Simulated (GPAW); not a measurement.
# O K-edge XANES of LiTiO2 (R3m)

How does the O K edge of LiTiO2 (R3m) move when the bonds are compressed or stretched?

Method: X-ray absorption from dipole matrix elements to empty bands, plane-wave PAW LDA, in GPAW 26.7.0.

### Step 1. The starting structure

Symmetry: R3m, No. 160, trigonal system. The conventional cell has a = 2.917 Å, b = 2.917 Å, c = 15.678 Å, α = 90.00°, β = 90.00°, γ = 120.00°. Nearest to Ti lie 6 O at 2.06 to 2.07 Å. Nearest to O lie 3 Ti at 2.07 Å and 3 Li at 2.13 Å. Nearest to O lie 3 Ti at 2.06 Å and 3 Li at 2.28 Å. Nearest to Li lie 6 O at 2.13 to 2.28 Å. Farther neighbours and most contacts between anions are not listed.

As a file:

```cif
data_structure
_symmetry_space_group_name_H-M 'P 1'
_symmetry_Int_Tables_number 1
_cell_length_a 5.4908
_cell_length_b 5.4908
_cell_length_c 5.4908
_cell_angle_alpha 30.813
_cell_angle_beta 30.813
_cell_angle_gamma 30.813
_cell_volume 38.52
loop_
_atom_site_label
_atom_site_type_symbol
_atom_site_fract_x
_atom_site_fract_y
_atom_site_fract_z
_atom_site_occupancy
Ti1 Ti 0.00126 0.00126 0.00126 1
O2 O 0.41145 0.41145 0.41145 1
O3 O 0.59265 0.59265 0.59265 1
Li4 Li 0.82798 0.82798 0.82798 1
```

### Step 2. The field without a hole

A plain self-consistent run shows whether there is a gap, which decides the set-up of the core-hole run.

Contents of scf.py:

```python
import numpy as np
from ase import Atoms
from ase.parallel import parprint, paropen
from gpaw import GPAW, PW, FermiDirac, Mixer, MixerDif, setup_paths
from gpaw.test import gen
setup_paths.insert(0, '.')
gen('O', name='nch1s', xcname='LDA', corehole=(1, 0, 0), write_xml=True)
from gpaw.mpi import world
world.barrier()

atoms = Atoms('TiO2Li',
    cell=[[1.45871281, 0.84218824, 5.22609084],
     [-1.45871281, 0.84218824, 5.22609084],
     [0, -1.68437647, 5.22609084]],
    scaled_positions=[[0.001256, 0.001256, 0.001256],
     [0.411449, 0.411449, 0.411449],
     [0.592647, 0.592647, 0.592647],
     [0.827982, 0.827982, 0.827982]],
    pbc=True)
atoms.calc = calc = GPAW(legacy_gpaw=True, mode=PW(500), xc='LDA', setups={1: 'nch1s'},
    kpts={'size': (10, 10, 10), 'gamma': True}, occupations=FermiDirac(0.05),
    charge=0, mixer=Mixer(0.1, 5, 50), maxiter=150,
    convergence={'density': 0.0001}, txt='scf.txt')
energy = atoms.get_potential_energy() + calc.get_reference_energy()
ef = calc.get_fermi_level()
out = dict(energy=energy, fermi=ef, forces=atoms.get_forces().tolist())
parprint(f'all-electron energy {energy:.4f} eV, Fermi level {ef:.4f} eV')
ev = np.array([[calc.get_eigenvalues(k, s) for k in range(len(calc.get_ibz_k_points()))] for s in range(calc.get_number_of_spins())])
out['homo'], out['lumo'], out['counts'] = ev[ev < ef].max(), ev[ev > ef].min(), sorted(set((ev < ef).sum((0, 2)).tolist()))
out['filled'] = (ev[:, 0] < ef).sum(1).tolist()
import json
with paropen('out.json', 'w') as f:
    json.dump(out, f)
```

On the command line:

```
$ OMP_NUM_THREADS=1 mpirun -n 2 gpaw python scf.py
```

Numbers of over 12 decimals in the logs are rounded to 6 here.

Log:

```text
Input parameters:
  convergence: {density: 0.0001}
  kpts: {gamma: True,
         size: (10, 10, 10)}
  maxiter: 150
  mixer: {backend: pulay,
          beta: 0.1,
          method: separate,
          nmaxold: 5,
          weight: 50}
  mode: {ecut: 500.0,
         name: pw}
  occupations: {fixmagmom: False,
                name: fermi-dirac,
                width: 0.05}
  setups: {1: nch1s}

Initialize ...

[... PAW data sets ...]

Reference energy: -27429.373992  # eV

Spin-paired calculation

[... convergence settings ...]
Symmetries present (total): 2
  [... symmetry matrices ...]

1000 k-points: 10 x 10 x 10 Monkhorst-Pack grid + [1/20,1/20,1/20]
282 k-points in the irreducible part of the Brillouin zone
       k-points in crystal coordinates                weights
   0:     0.00000000    0.00000000    0.00000000          1/1000
   1:     0.00000000    0.00000000    0.10000000          2/1000
   2:     0.00000000    0.00000000    0.20000000          2/1000
   3:     0.00000000    0.00000000    0.30000000          2/1000
   4:     0.00000000    0.00000000    0.40000000          2/1000
   5:     0.00000000    0.00000000    0.50000000          1/1000
   6:     0.10000000   -0.10000000    0.00000000          2/1000
   7:     0.10000000   -0.10000000    0.10000000          4/1000
   8:     0.10000000   -0.10000000    0.20000000          4/1000
   9:     0.10000000   -0.10000000    0.30000000          4/1000
          ...
 281:     0.50000000    0.50000000    0.50000000          1/1000

Wave functions: Plane wave expansion
  Cutoff energy: 500.000 eV
  Number of coefficients (min, max): 964, 994
  Pulay-stress correction: 0.000000 eV/Ang^3 (de/decut=0.000000)
  Using FFTW library
  Wavefunction extrapolation:
    Improved wavefunction reuse through dual PAW basis

Occupation numbers: Fermi-Dirac:
  width: 0.0500  # eV

Eigensolver
   Davidson(niter=2)

Densities:
  Coarse grid: 30*30*30 grid
  Fine grid: 60*60*60 grid
  Total Charge: 0.000000

Density mixing:
  Method: separate
  Backend: pulay
  Linear mixing parameter: 0.1
  old densities: 5
  Width of damping distribution: 1.1
  Damping of long wavelength oscillations: 50

[... Hamiltonian set-up ...]
Number of atoms: 4
Number of atomic orbitals: 25
Number of bands in calculation: 19
Number of valence electrons: 25
Bands to converge: occupied

... initialized

Initializing position-dependent things.

Density initialized from atomic densities
Creating initial wave functions:
  19 bands from LCAO basis set

       Li

       O

       O

       Ti

Atomic positions and initial magnetic moments

Positions:
   0 Ti     0.000000    0.000000    0.019692    ( 0.0000,  0.0000,  0.0000)
   1 O      0.000000    0.000000    6.450810    ( 0.0000,  0.0000,  0.0000)
   2 O     -0.000000    0.000000    9.291681    ( 0.0000,  0.0000,  0.0000)
   3 Li    -0.000000    0.000000   12.981327    ( 0.0000,  0.0000,  0.0000)

Unit cell:
           periodic     x           y           z      points  spacing
  1. axis:    yes    1.458713    0.842188    5.226091    30     0.0831
  2. axis:    yes   -1.458713    0.842188    5.226091    30     0.0831
  3. axis:    yes    0.000000   -1.684376    5.226091    30     0.0831

  Lengths:   5.490824   5.490824   5.490824
  Angles:   30.812791  30.812791  30.812791

Effective grid spacing dv^(1/3) = 0.1126

iter:   1   -33.742643
iter:   2   -32.213179   -1.12  -0.99
iter:   3   -31.253262   -1.01  -1.12
iter:   4   -31.253557   -2.44  -1.43
iter:   5   -31.208329   -2.04  -1.43
iter:   6   -31.195927   -2.38  -2.05
iter:   7   -31.186854   -3.04  -2.26
iter:   8   -31.186862c  -3.65  -2.69
iter:   9   -31.185760c  -3.98  -2.74
iter:  10   -31.185729c  -4.74  -3.27
iter:  11   -31.185721c  -5.77  -3.30
iter:  12   -31.185704c  -5.29  -3.36
iter:  13   -31.185705c  -6.38  -3.88
iter:  14   -31.185705c  -6.74  -4.05c
iter:  15   -31.185706c  -7.72c -4.48c

Converged after 15 iterations.

Dipole moment: (-0.000000, 0.000000, 4.524852) |e|*Ang

Energy contributions relative to reference atoms: (reference = -27429.373992)

Kinetic:        +21.231687
Potential:      -23.368096
External:        +0.000000
XC:             -29.081320
Entropy (-ST):   -0.015814
Local:           +0.039931
SIC:             +0.000000
--------------------------
Free energy:    -31.193612
Extrapolated:   -31.185706

Showing only first 2 kpts
 Kpt  Band  Eigenvalues  Occupancy
  0    10      4.02502    2.00000
  0    11      4.02502    2.00000
  0    12      7.92830    0.00239
  0    13      7.92832    0.00239

  1    10      3.83182    2.00000
  1    11      3.87661    2.00000
  1    12      7.84869    0.01171
  1    13      8.10860    0.00007

Fermi level: 7.59197

No gap
No difference between direct/indirect transitions

Forces in eV/Ang:
  0 Ti    0.00000    0.00000    0.03565
  1 O     0.00000    0.00001   -0.41940
  2 O     0.00000   -0.00001    0.43717
  3 Li    0.00000   -0.00000   -0.05818
Scalar-relativistic atomic LDA calculation for O (Oxygen, Z=8)
Core hole in 1s state (1s occupation: 2.0)
300 radial gridpoints.
|------------------------------------------------|
|------------------------------------------------|
[... the atom generator's iteration count ...]

Energy contributions:
-------------------------
Kinetic:      +74.266897
XC:            -7.772280
Potential:   -141.018865
-------------------------
Total:        -74.524248

state      eigenvalue         ekin         rmax
-----------------------------------------------
1s^2.0 :   -18.772897    28.821965        0.130
2s^2.0 :    -0.872866     3.204810        0.874
2p^4.0 :    -0.337925     2.553337        0.813
-----------------------------------------------
(units: Bohr and Hartree)

Generating PAW setup
Kinetic energy of the core from tauc = 57.689706
Cutoffs:
rc(s)=1.300
rc(p)=1.130
rc(d)=1.170
rc(vbar)=1.300
rc(comp)=1.260
rc(nct)=1.300

Kinetic energy of the core states: 57.643930
Charge: 0.0
Core electrons: 2.0
Valence electrons: 6.0
Pseudo-core charge: 0.000776
Shape function alpha=6.299
Pseudo-electron charge 5.666261
state    eigenvalue         norm
--------------------------------
2s(2) :    -0.872866     1.079797
*s    :     0.127134
2p(4) :    -0.337925     0.876472
*p    :     0.662075
*d    :     0.000000
--------------------------------

Diagonalizing with gridspacing h=0.050

state   all-electron     PAW
-------------------------------
2s:      -0.872866    -0.873954
2p:      -0.337925    -0.341740
*d:                    0.050276
*f:                    0.077289
-------------------------------
all-electron energy -27460.5597 eV, Fermi level 7.5920 eV
```

The job ended after 2.9 min (2 MPI ranks of Arm Neoverse V1, shared host; peak memory 0.3 GiB; 5.7 min of CPU time).

The mesh shows no gap, so the system is treated as a metal and the core electron is put at the Fermi level (neutral cell).

### Step 3. Reference energy of the supercell

The photon energy needs a difference of total energies, so the cell and mesh of the coming hole run are first run without a hole.

scf.py: that of step 2 with these lines changed.

```diff
@@ -10,13 +10,25 @@
 
-atoms = Atoms('TiO2Li',
-    cell=[[1.45871281, 0.84218824, 5.22609084],
-     [-1.45871281, 0.84218824, 5.22609084],
-     [0, -1.68437647, 5.22609084]],
-    scaled_positions=[[0.001256, 0.001256, 0.001256],
-     [0.411449, 0.411449, 0.411449],
-     [0.592647, 0.592647, 0.592647],
-     [0.827982, 0.827982, 0.827982]],
+atoms = Atoms('Ti4O8Li4',
+    cell=[[-5.83485126, 0, 0],
+     [2.91742563, -5.05312942, 0],
+     [2.91742563, -1.68437647, 5.22609084]],
+    scaled_positions=[[0.001256, 0.998744, 0.003768],
+     [0.501256, 0.498744, 0.003768],
+     [0.501256, 0.998744, 0.003768],
+     [0.001256, 0.498744, 0.003768],
+     [0.411449, 0.588551, 0.234347],
+     [0.911449, 0.088551, 0.234347],
+     [0.911449, 0.588551, 0.234347],
+     [0.411449, 0.088551, 0.234347],
+     [0.592647, 0.407353, 0.777941],
+     [0.092647, 0.907353, 0.777941],
+     [0.092647, 0.407353, 0.777941],
+     [0.592647, 0.907353, 0.777941],
+     [0.827982, 0.172018, 0.483946],
+     [0.327982, 0.672018, 0.483946],
+     [0.327982, 0.172018, 0.483946],
+     [0.827982, 0.672018, 0.483946]],
     pbc=True)
-atoms.calc = calc = GPAW(legacy_gpaw=True, mode=PW(500), xc='LDA', setups={1: 'nch1s'},
-    kpts={'size': (10, 10, 10), 'gamma': True}, occupations=FermiDirac(0.05),
+atoms.calc = calc = GPAW(legacy_gpaw=True, mode=PW(500), xc='LDA', setups={4: 'nch1s'},
+    kpts={'size': (4, 4, 4), 'gamma': True}, occupations=FermiDirac(0.1),
     charge=0, mixer=Mixer(0.1, 5, 50), maxiter=150,
```

Log:

```text
Input parameters:
  convergence: {density: 0.0001}
  kpts: {gamma: True,
         size: (4, 4, 4)}
  maxiter: 150
  mixer: {backend: pulay,
          beta: 0.1,
          method: separate,
          nmaxold: 5,
          weight: 50}
  mode: {ecut: 500.0,
         name: pw}
  occupations: {fixmagmom: False,
                name: fermi-dirac,
                width: 0.1}
  setups: {4: nch1s}

Initialize ...

[...]
<dir> UserWarning: Initial realspace grid (32,32,35) inconsistent with symmetries.
  warnings.warn(
<dir> UserWarning: Using symmetrized grid: (35,35,35).

  warnings.warn('Using symmetrized grid: ({},{},{}).\n'.format(*N_c))
<dir> UserWarning: Initial realspace grid (32,32,35) inconsistent with symmetries.
  warnings.warn(
<dir> UserWarning: Using symmetrized grid: (35,35,35).

  warnings.warn('Using symmetrized grid: ({},{},{}).\n'.format(*N_c))
all-electron energy -109842.2814 eV, Fermi level 7.5153 eV
[key lines of the parts left out:]
Converged after 19 iterations.
Dipole moment: (-4.409685, 2.545932, -2.317768) |e|*Ang
Free energy:   -124.890638
Fermi level: 7.51527
```

It took 2.8 min on 2 MPI ranks; peak memory 0.39 GiB.

Reference energy: -109842.281 eV with the cores included.

(Continued in part 2 of 3.)

[Banner, clock and machine lines of the logs are left out without a mark of their own.]

[Logs are printed without paths, hosts, clocks, repeated set-up lines and the standing remarks that a program may print on its own settings, such as how far it seeks lower states.]

[Hosts, paths, dates, database ids (printed as entryN), source tags and the programs' standing remarks are cut or masked in the printed files.]

[Lists of maxima count a maximum above −3 eV only where it reaches 4 % of the highest in the window and stands out from its surroundings by 2 % of it (1.5 % where it reaches 55 %); shoulders and weaker maxima are passed over, and of the rest the first, up to two pre-edge ones and the few strongest are named.]
